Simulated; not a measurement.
# Te_C in SiC (P6_3mc), charge +2

One charge state (+2) of a substitutional impurity in SiC (P6_3mc), run in a cell of 108 host atoms with 1 C taken out and 1 Te put in.

Calculated with an electronic-structure code; plane-wave PAW DFT, r2SCAN; relaxation and single points of a defect supercell at fixed charge in a uniform background.

**1. Set-up**

The cell holds 108 atoms: 54 Si, 53 C and 1 Te. Its edges and angles: a = 9.236 Å, b = 9.236 Å, c = 15.108 Å, α = 90.0°, β = 90.0°, γ = 120.0°. It derives from SiC (space group P6_3mc). Nearest the centre at fractional (0.667, 0.667, 0.374): Te104 at 0.00 Å, Si62 at 1.88 Å, Si98 at 1.88 Å, Si50 at 1.88 Å, Si101 at 1.89 Å, C70 at 3.08 Å, C106 at 3.08 Å, C58 at 3.08 Å. The cell carries charge +2.

The host's dielectric constants go in as inputs: (7.09, 7.09, 7.35) for the electrons alone, (10.43, 10.43, 10.95) with the ions, computed on the host (DFPT, PBEsol, on the r2SCAN cell), and a cell off the functional's own equilibrium shifts the ionic part.

The cell's shortest repeat is 9.2 Å.

**2. Relaxing the atoms, r2SCAN**

Random displacements of about 0.05 Å break the site symmetry at the start, so that the relaxation can reach a distorted minimum if there is one. Forces are taken at one point at (¼, ¼, ¼). The cell holds 2 electrons fewer than the neutral one, with a uniform background that keeps it neutral on the whole.

File qp2.relax/input.yaml:

```yaml
crystal:
  lattice:
    - [9.23599493, 0.0, 0.0]
    - [-4.61799746, 7.99860624, 0.0]
    - [0.0, 0.0, 15.1078644]
  atoms:
    - { symbol: Si, position: [0.11111111, 0.22222222, 0.8329854] }
    - { symbol: Si, position: [0.22222222, 0.11111111, 0.3329854] }
[... 2 atom lines left out ...]
    - { symbol: Si, position: [0.0, 0.0, 0.49972248] }
[... 2 atom lines left out ...]
    - { symbol: C, position: [0.0, 0.0, 0.37436694] }
[... 5 atom lines left out ...]
    - { symbol: Si, position: [0.22222222, 0.44444444, 0.3329854] }
[... 7 atom lines left out ...]
    - { symbol: C, position: [0.22222222, 0.44444444, 0.20799668] }
    - { symbol: C, position: [0.22222222, 0.44444444, 0.54152848] }
[... 2 atom lines left out ...]
    - { symbol: Si, position: [0.22222222, 0.77777778, 0.3329854] }
[... 1 atom line left out ...]
    - { symbol: Si, position: [0.11111111, 0.88888889, 0.16650102] }
    - { symbol: Si, position: [0.0, 0.66666667, 0.49972248] }
[... 2 atom lines left out ...]
    - { symbol: C, position: [0.0, 0.66666667, 0.37436694] }
[... 1 atom line left out ...]
    - { symbol: C, position: [0.22222222, 0.77777778, 0.20799668] }
[... 3 atom lines left out ...]
    - { symbol: Si, position: [0.55555556, 0.11111111, 0.3329854] }
[... 1 atom line left out ...]
    - { symbol: Si, position: [0.44444444, 0.22222222, 0.16650102] }
[... 9 atom lines left out ...]
    - { symbol: Si, position: [0.55555556, 0.44444444, 0.3329854] }
    - { symbol: Si, position: [0.55555556, 0.44444444, 0.66650102] }
    - { symbol: Si, position: [0.44444444, 0.55555556, 0.16650102] }
    - { symbol: Si, position: [0.33333333, 0.33333333, 0.49972248] }
[... 2 atom lines left out ...]
    - { symbol: C, position: [0.33333333, 0.33333333, 0.37436694] }
[... 1 atom line left out ...]
    - { symbol: C, position: [0.55555556, 0.44444444, 0.20799668] }
    - { symbol: C, position: [0.55555556, 0.44444444, 0.54152848] }
[... 2 atom lines left out ...]
    - { symbol: Si, position: [0.55555556, 0.77777778, 0.3329854] }
    - { symbol: Si, position: [0.55555556, 0.77777778, 0.66650102] }
    - { symbol: Si, position: [0.44444444, 0.88888889, 0.16650102] }
    - { symbol: Si, position: [0.33333333, 0.66666667, 0.49972248] }
[... 2 atom lines left out ...]
    - { symbol: C, position: [0.33333333, 0.66666667, 0.37436694] }
[... 1 atom line left out ...]
    - { symbol: C, position: [0.55555556, 0.77777778, 0.20799668] }
    - { symbol: C, position: [0.55555556, 0.77777778, 0.54152848] }
[... 2 atom lines left out ...]
    - { symbol: Si, position: [0.88888889, 0.11111111, 0.3329854] }
[... 2 atom lines left out ...]
    - { symbol: Si, position: [0.66666667, 0.0, 0.49972248] }
[... 2 atom lines left out ...]
    - { symbol: C, position: [0.66666667, 0.0, 0.37436694] }
[... 1 atom line left out ...]
    - { symbol: C, position: [0.88888889, 0.11111111, 0.20799668] }
    - { symbol: C, position: [0.88888889, 0.11111111, 0.54152848] }
[... 2 atom lines left out ...]
    - { symbol: Si, position: [0.88888889, 0.44444444, 0.3329854] }
[... 1 atom line left out ...]
    - { symbol: Si, position: [0.77777778, 0.55555556, 0.16650102] }
    - { symbol: Si, position: [0.66666667, 0.33333333, 0.49972248] }
[... 2 atom lines left out ...]
    - { symbol: C, position: [0.66666667, 0.33333333, 0.37436694] }
[... 1 atom line left out ...]
    - { symbol: C, position: [0.88888889, 0.44444444, 0.20799668] }
    - { symbol: C, position: [0.88888889, 0.44444444, 0.54152848] }
[... 2 atom lines left out ...]
    - { symbol: Si, position: [0.88888889, 0.77777778, 0.3329854] }
    - { symbol: Si, position: [0.88888889, 0.77777778, 0.66650102] }
    - { symbol: Si, position: [0.77777778, 0.88888889, 0.16650102] }
    - { symbol: Si, position: [0.66666667, 0.66666667, 0.49972248] }
[... 2 atom lines left out ...]
    - { symbol: Te, position: [0.66666667, 0.66666667, 0.37436694] }
[... 1 atom line left out ...]
    - { symbol: C, position: [0.88888889, 0.77777778, 0.20799668] }
    - { symbol: C, position: [0.88888889, 0.77777778, 0.54152848] }
    - { symbol: C, position: [0.77777778, 0.88888889, 0.04152848] }
  host:
    repeats: [3, 3, 1]
    atoms:
      - { symbol: Si, position: [0.33333333, 0.66666667, 0.8329854] }
      - { symbol: Si, position: [0.66666667, 0.33333333, 0.3329854] }
      # ... 10 more atoms of the perfect host
total_charge: 2
basis:
  ecutwfc: 500
  xc_grid: 2
hamiltonian:
  xc: r2scan
  pseudopotentials: { kind: paw, paw: { folder: soft_1 } }
kpoints:
  mp_grid: { grid: [1, 1, 1], shift: [0.25, 0.25, 0.25] }
scf:
  occupations: { method: fixed }
  max_iter: 80
output:
  forces: true
  charged_corrections:
    epsilon: [7.09, 7.09, 7.35]
    static_epsilon: [10.43, 10.43, 10.95]
    defect_position: [0.666667, 0.666667, 0.374367]
relax:
  f_tol: 0.02
  max_steps: 80
  random_displacement: { amplitude: 0.05, seed: 3871 }
checkpoint:
  write: "../qp2.relax.run"
  compress: false
  write_wavefunctions: true
  write_every: 100000
```

On the command line:

```console
dft run input.yaml --threads 4 --pin off --max-ram 15073MiB --backend cpu --events-out ev --progress --plain --runs-dir out
```

Numbers of over 12 decimals in the logs are rounded to 6 here.

Log:

```text
[... repeated set-up lines and file paths are left out, and long positions are rounded to six places ...]
Engine: dft, aarch64-unknown-linux-gnu
Pseudopotentials: kind: paw
Pseudopotential: Si, paw, valence charge 4, recommended cutoff 500 eV (meta_gga), soft_1/Si.paw
Pseudopotential: C, paw, valence charge 4, recommended cutoff 500 eV (meta_gga), soft_1/C.paw
Pseudopotential: Te, paw, valence charge 16, recommended cutoff 500 eV (meta_gga), soft_1/Te.paw
Functional definition: r2SCAN
  parameter k0 = 0.174
  parameter k1 = 0.065
  parameter a1 = 4.9479
  exchange = r2scan_x(k0 = k0, k1 = k1, a1 = a1)
  correlation = r2scan_c
Crystal: 108 atoms, lattice volume = 1116.095 Å³
Basis set: ecut = 500 eV, 28399 PW (Γ), exchange–correlation on 144×144×240 points (8 copies of the dense FFT grid, shifted against one another)
Bands: 329, of which v1, the nominal top of the filled ones, is band 221 counted from 1 (220 counted from 0)
Symmetry: 1 space group operations
k-points: 1
Non-local potential: Si, projectors of the file, l = 0: 2, l = 1: 2, l = 2: 1
Non-local potential: C, projectors of the file, l = 0: 2, l = 1: 2, l = 2: 1
Non-local potential: Te, projectors of the file, l = 0: 2, l = 1: 2, l = 2: 2, l = 3: 1
PAW form: soft (Blöchl's): semilocal exchange-correlation on the pseudo side does not see the compensation charge
PAW frozen core: Si, regenerated for the run's functional (the file was generated under x = pbe(κ = 0.804, μ = 0.219515), c = pbe(β = 0.066725))
PAW frozen core: C, regenerated for the run's functional (the file was generated under x = pbe(κ = 0.804, μ = 0.219515), c = pbe(β = 0.066725))
PAW frozen core: Te, regenerated for the run's functional (the file was generated under x = pbe(κ = 0.804, μ = 0.219515), c = pbe(β = 0.066725))
PAW one-centre angular grid: Si, 302 points (default); XC on 160 Gauss nodes
PAW one-centre angular grid: C, 302 points (default); XC on 219 of its mesh's 2255 points in the sphere
PAW one-centre angular grid: Te, 590 points (default); XC on 160 Gauss nodes
Initial density: superposition of atomic densities (chi_scale 0.1, normalization cell, long waves kept (reshape's long-wave potential 0.25 eV rms))
Initial wavefunctions: pseudopotential atomic-orbital guess
Functional: x = r2scan, c = r2scan; τ floored in thin density (d = 2e-4 eV/Å³)
SCF iter   1: F=—  HF=-54930.828580 eV  |F-HF|=—  |Δ(HF+E_count)|=         —  Δρ=1.33e-1  dr2=2.46e2  dr2_τ=2.72e1  ethr=3.10e-3  ⟨swp⟩=6.0  Hψ=1118  notcnv=0  defer=106
preconditioner: auto → Resta (q_TF=auto, 2.338 Å⁻¹)  ε∞=3.9  [insulator: Δε(μ)=3.643 eV  Ē_g=13.665 eV  n_scr=244 (ndim 8)  ℏωp=23.1 eV  f_vac=0.000  ε∞_Penn≈3.9]
SCF iter   2: F=—  HF=-54869.497972 eV  |F-HF|=—  |Δ(HF+E_count)|=    6.13e1  Δρ=4.94e-2  dr2=2.54e1  dr2_τ=2.87e0  ethr=3.10e-3  ⟨swp⟩=4.0  Hψ=682  notcnv=0  defer=105
SCF iter   3: F=—  HF=-54871.174830 eV  |F-HF|=—  |Δ(HF+E_count)|=    1.68e0  Δρ=1.87e-2  dr2=2.63e0  dr2_τ=8.86e-2  ethr=3.10e-3  ⟨swp⟩=2.0  Hψ=509  notcnv=0  defer=104
SCF iter   4: F=—  HF=-54871.697539 eV  |F-HF|=—  |Δ(HF+E_count)|=   5.23e-1  Δρ=1.88e-3  dr2=3.62e-2  dr2_τ=3.56e-3  ethr=5.94e-4  ⟨swp⟩=4.0  Hψ=445  notcnv=0  defer=106
SCF iter   5: F=—  HF=-54871.701951 eV  |F-HF|=—  |Δ(HF+E_count)|=   4.41e-3  Δρ=5.39e-4  dr2=3.18e-3  dr2_τ=2.91e-4  ethr=8.20e-6  ⟨swp⟩=4.0  Hψ=453  notcnv=0  defer=106
SCF iter   6: F=—  HF=-54871.702113 eV  |F-HF|=—  |Δ(HF+E_count)|=   1.61e-4  Δρ=1.33e-4  dr2=2.21e-4  dr2_τ=2.23e-5  ethr=7.20e-7  ⟨swp⟩=2.0  Hψ=552  notcnv=0  defer=106
SCF iter   7: F=—  HF=-54871.702125 eV  |F-HF|=—  |Δ(HF+E_count)|=   1.25e-5  Δρ=3.13e-5  dr2=1.07e-5  dr2_τ=6.97e-7  ethr=5.00e-8  ⟨swp⟩=2.0  Hψ=420  notcnv=0  defer=106
SCF iter   8: F=-54871.702127 eV  HF=-54871.702128 eV  |F-HF|=6.71e-7  |Δ(HF+E_count)|=   2.84e-6  Δρ=7.98e-6  dr2=1.09e-6  dr2_τ=9.31e-8  ethr=2.26e-9  ⟨swp⟩=4.0  Hψ=991  notcnv=0
SCF 1 converged in 8 iterations: F = -54871.702127 eV  dr2 = 1.09e-6
  greatest PAW one-centre occupation: 1.000 electrons in one spin orbital (limit 2), on the Te atom at site 103 (counted from 0), in its partial waves of l = 2
relax step   1: F+E_penalty+E_count = -54871.70212744 eV  Δ(F+E_penalty+E_count) = +0.000e0 eV  max|allowed force component| = 3.063e1 eV/Å  Δτ_max = 0.0000 Å  (8 SCF iters, dr2 threshold 1.00e-5 eV, accepted)
[... the SCF cycles and remarks between the steps are left out from here to the last step ...]
relax step   2: F+E_penalty+E_count = -54886.35614275 eV  Δ(F+E_penalty+E_count) = -1.465e1 eV  max|allowed force component| = 1.224e1 eV/Å  Δτ_max = 0.1949 Å  (5 SCF iters, dr2 threshold 1.00e-4 eV, accepted)
relax step   3: F+E_penalty+E_count = -54893.59907604 eV  Δ(F+E_penalty+E_count) = -7.243e0 eV  max|allowed force component| = 3.596e0 eV/Å  Δτ_max = 0.1948 Å  (6 SCF iters, dr2 threshold 1.00e-4 eV, accepted)
relax step   4: F+E_penalty+E_count = -54894.62241076 eV  Δ(F+E_penalty+E_count) = -1.023e0 eV  max|allowed force component| = 2.092e-1 eV/Å  Δτ_max = 0.1532 Å  (6 SCF iters, dr2 threshold 1.00e-4 eV, accepted)
relax step   5: F+E_penalty+E_count = -54894.60886989 eV  Δ(F+E_penalty+E_count) = +1.354e-2 eV  max|allowed force component| = 3.060e-1 eV/Å  Δτ_max = 0.0285 Å  (5 SCF iters, dr2 threshold 2.74e-6 eV, rejected (line search))
relax step   6: F+E_penalty+E_count = -54894.64012503 eV  Δ(F+E_penalty+E_count) = -1.771e-2 eV  max|allowed force component| = 4.460e-2 eV/Å  Δτ_max = 0.0140 Å  (6 SCF iters, accepted)
SCF iter   1: F=—  HF=-54894.641956 eV  |F-HF|=—  |Δ(HF+E_count)|=         —  Δρ=4.31e-4  dr2=2.15e-3  dr2_τ=2.11e-3  ethr=4.62e-6  ⟨swp⟩=5.0  Hψ=624  notcnv=0  defer=106
SCF iter   2: F=—  HF=-54894.641972 eV  |F-HF|=—  |Δ(HF+E_count)|=   1.59e-5  Δρ=2.33e-4  dr2=5.22e-4  dr2_τ=4.28e-6  ethr=4.87e-7  ⟨swp⟩=2.0  Hψ=499  notcnv=0  defer=106
SCF iter   3: F=—  HF=-54894.641906 eV  |F-HF|=—  |Δ(HF+E_count)|=   6.66e-5  Δρ=4.53e-5  dr2=1.57e-5  dr2_τ=6.70e-7  ethr=1.18e-7  ⟨swp⟩=2.0  Hψ=406  notcnv=0  defer=106
SCF iter   4: F=—  HF=-54894.641441 eV  |F-HF|=—  |Δ(HF+E_count)|=   4.65e-4  Δρ=9.71e-6  dr2=7.99e-7  dr2_τ=2.82e-8  ethr=3.55e-9  ⟨swp⟩=2.0  Hψ=435  notcnv=0  defer=106
SCF iter   5: F=-54894.641441 eV  HF=-54894.641441 eV  |F-HF|=4.87e-8  |Δ(HF+E_count)|=   4.11e-7  Δρ=2.49e-6  dr2=9.51e-8  dr2_τ=9.71e-9  ethr=2.26e-11  ⟨swp⟩=5.0  Hψ=1114  notcnv=0
SCF 7 converged in 5 iterations: F = -54894.641441 eV  dr2 = 9.51e-8
relax step   7: F+E_penalty+E_count = -54894.64144140 eV  Δ(F+E_penalty+E_count) = -1.316e-3 eV  max|allowed force component| = 1.037e-2 eV/Å  Δτ_max = 0.0042 Å  (5 SCF iters, accepted)
NSCF: frozen V_eff on 1 k-points
the band table was solved once a step of the walk had ended and its energy, with any forces and stress, was formed, with the checks that follow a solve (1751 applications of the Hamiltonian). They found nothing against the state; [...]
iter 1 solved again at ethr=2.15e-11 eV; its pass at ethr=3.10e-3 eV (dr2=9.49e-8 eV) is discarded
SCF iter   1: F=—  HF=-54894.641441 eV  |F-HF|=—  |Δ(HF+E_count)|=         —  Δρ=2.49e-6  dr2=9.52e-8  dr2_τ=9.70e-9  ethr=2.15e-11  ⟨swp⟩=1.0  Hψ=915  notcnv=0
SCF iter   2: F=-54894.641441 eV  HF=-54894.641441 eV  |F-HF|=4.23e-9  |Δ(HF+E_count)|=   6.47e-9  Δρ=1.03e-6  dr2=9.91e-9  dr2_τ=8.51e-10  ethr=2.15e-11  ⟨swp⟩=4.0  Hψ=811  notcnv=0
SCF 8 converged in 2 iterations: F = -54894.641441 eV  dr2 = 9.91e-9
NSCF: frozen V_eff on 1 k-points
the band table was solved once a step of the walk had ended and its energy, with any forces and stress, was formed, with the checks that follow a solve (1066 applications of the Hamiltonian). They found nothing against the state; [...]
SCF converged after 2 iterations
Free energy (F): -54894.641441 eV
Harris-Foulkes:  -54894.641441 eV  (|F-HF|=4.23e-9)
Internal energy: -54894.641441 eV  (E = F + TS)
E sigma→0 (E₀):  -54894.641441 eV
Fermi energy:    9.463584 eV
--- Per-component energies (eV) ---
  E_band       = 1191.919698
  E_kinetic    = 7298.463068
  E_local      = -6894.270908  (includes V_loc(G=0)·N_el)
  E_nonlocal   = 2427.695356
  E_hartree    = 2685.682851
  E_xc         = -5536.492724
  E_vxc        = -6395.096825  (∫ρ·V_xc dr)
  E_paw        = -38073.808550  (= ΣΔE_a)
  E_vpaw       = -914.431599  (= ΣTr[D̂ρ^β])
  E_aug_tail   = 0.000808  (compensation charges beyond the density's cutoff)
  E_vtau       = 298.194129  (kinetic-family band-sum trace: ∫τ·v_τ [+ j·A + Jᵃ·Aᵃ] dr)
  E_ewald      = -16796.755813
  E_core_change = -5.155530  (= ΣΔE_core)
  E_smearing   = -0.000000  (= −TS)
  E_closure    = -0.000000  (closes the sum)
  E_deformation_potential = 36.762522  (in the stress; not in F)
  Σ components = -54894.641441   (vs F -54894.641441, Δ=0.00e0)
--- Forces (eV/Å), atoms counted from 1 ---
  atom   1  Si     0.00094751    -0.00081255     0.00434081
  atom   2  Si    -0.00147720     0.00015995     0.00078477
  [... 47 atoms left out ...]
  atom  50  Si    -0.00617669     0.00381611     0.00249576
  [... 7 atoms left out ...]
  atom  58  C      0.00009822     0.00041001     0.00082005
  [... 3 atoms left out ...]
  atom  62  Si     0.00846016    -0.00334686     0.01012488
  [... 5 atoms left out ...]
  atom  68  C      0.00510142     0.00321747     0.00022033
  [... 1 atom left out ...]
  atom  70  C     -0.00267836     0.00210958     0.00087198
  [... 9 atoms left out ...]
  atom  80  C      0.00182948    -0.00484320     0.00084894
  [... 17 atoms left out ...]
  atom  98  Si    -0.00853304     0.00201494     0.00760221
  [... 2 atoms left out ...]
  atom 101  Si    -0.00154919     0.00539805    -0.00421995
  [... 2 atoms left out ...]
  atom 104  Te    -0.00090333     0.00381109    -0.00023225
  [... 1 atom left out ...]
  atom 106  C      0.00111214     0.00197629    -0.00183134
  [... 2 atoms left out ...]
  max |Σ_I F_I| component: 2.44e-2 eV/Å
--- Charged-cell corrections in eV (Makov–Payne, q = +2.000 e, ε = [10.430, 10.430, 10.950]) ---
  F (periodic)     = -54894.641441  (uncorrected; the corrections below are reported, never added to it)
  E_corr1          = +0.666091  (monopole, q²α_M/2ε̄L, of the cell on which ε is isotropic)
  F Makov-Payne    = -54893.975351  (F + E_corr1; no measured alignment; for a localised charge, not one spread in a band: unchecked)
  no potential alignment in this run, which stands beside a crystal: run the host's input off dft write-host-input, and read the two finished runs by dft place-levels (neither reads a slab, a wire or a sheet, whose cell leaves a vacuum)
--- Band table (eV) ---
  k-point 0: bands = ["-28.0394", "-28.0386", "-28.0316", "-27.9920", [... 321 left out ...] "18.3654", "18.3808", "18.4338", "18.4647"]
--- Relaxed structure (7 steps of the walk, 6 accepted, 0 SCFs on fresh bases) ---
  F+E_penalty+E_count = -54894.64144140 eV   max|allowed force component| = 1.037e-2 eV/Å
  atoms:
    - { symbol: Si, position: [0.111054, 0.222047, 0.832879] }
    - { symbol: Si, position: [0.221617, 0.111458, 0.332011] }
    [... 47 atoms left out ...]
    - { symbol: Si, position: [0.529128, 0.395138, 0.321622] }
    [... 7 atoms left out ...]
    - { symbol: C, position: [0.552018, 0.439551, 0.202538] }
    [... 3 atoms left out ...]
    - { symbol: Si, position: [0.530578, 0.802516, 0.321620] }
    [... 5 atoms left out ...]
    - { symbol: C, position: [0.327240, 0.667058, 0.374669] }
    [... 1 atom left out ...]
    - { symbol: C, position: [0.552579, 0.780423, 0.202514] }
    [... 9 atoms left out ...]
    - { symbol: C, position: [0.666052, 0.005882, 0.374681] }
    [... 17 atoms left out ...]
    - { symbol: Si, position: [0.937881, 0.803944, 0.321654] }
    [... 2 atoms left out ...]
    - { symbol: Si, position: [0.666144, 0.667176, 0.531599] }
    [... 2 atoms left out ...]
    - { symbol: Te, position: [0.666236, 0.666727, 0.376161] }
    [... 1 atom left out ...]
    - { symbol: C, position: [0.893502, 0.781003, 0.202555] }
    [... 2 atoms left out ...]
```

The job ended after 3.7 min (4 threads of Arm Neoverse V1, shared host; peak memory 3.1 GiB; 14 min of CPU time).

The steps of the relaxation:

```tsv
step	energy less that of the first step (eV)	largest force component (eV/Å)
1	0.0000	30.6264
2	-14.6540	12.2408
3	-21.8969	3.5959
4	-22.9203	0.2092
5	-22.9067	0.3060
6	-22.9380	0.0446
7	-22.9393	0.0104
```

Relaxation step 5 was tried and not accepted.

The atoms that moved most (Å, from the sites as typed, ahead of the random displacement, the mean shift of all atoms taken out):

```tsv
atom	dx	dy	dz	length
Si101	-0.003	0.003	0.483	0.483
Si50	-0.013	-0.396	-0.170	0.431
Si98	0.336	0.208	-0.170	0.430
Si62	-0.341	0.197	-0.170	0.429
C107	0.039	0.029	0.087	0.100
C59	-0.005	-0.047	0.087	0.099
C71	-0.042	0.025	0.085	0.098
Si99	0.033	0.019	0.084	0.092
```

The largest force component ends at 0.0104 eV/Å, within the tolerance of 0.02 eV/Å. The energy fell by 22.94 eV, counted from the randomly displaced start.

Neighbours of Te104 at the end:

```tsv
atom	distance (Å)
Si62	2.322
Si50	2.323
Si98	2.324
Si101	2.348
C92	3.116
C32	3.116
C56	3.125
C8	3.127
C68	3.133
C80	3.133
C59	3.163
C71	3.163
C107	3.164
```

[end of part 1 of 2]

[Logs are printed without paths, hosts, clocks, repeated set-up lines and the standing remarks that a program may print on its own settings, such as how far it seeks lower states.]

[Hosts, paths, dates, database ids (printed as entryN), source tags and the programs' standing remarks are cut or masked in the printed files.]

[A defect's name tells the site on which it was built; relaxed atoms can leave that site.]

[For some hosts the program warned that the k-mesh of the response run may be too coarse for force constants and the static dielectric constant; such warnings are not shown here.]
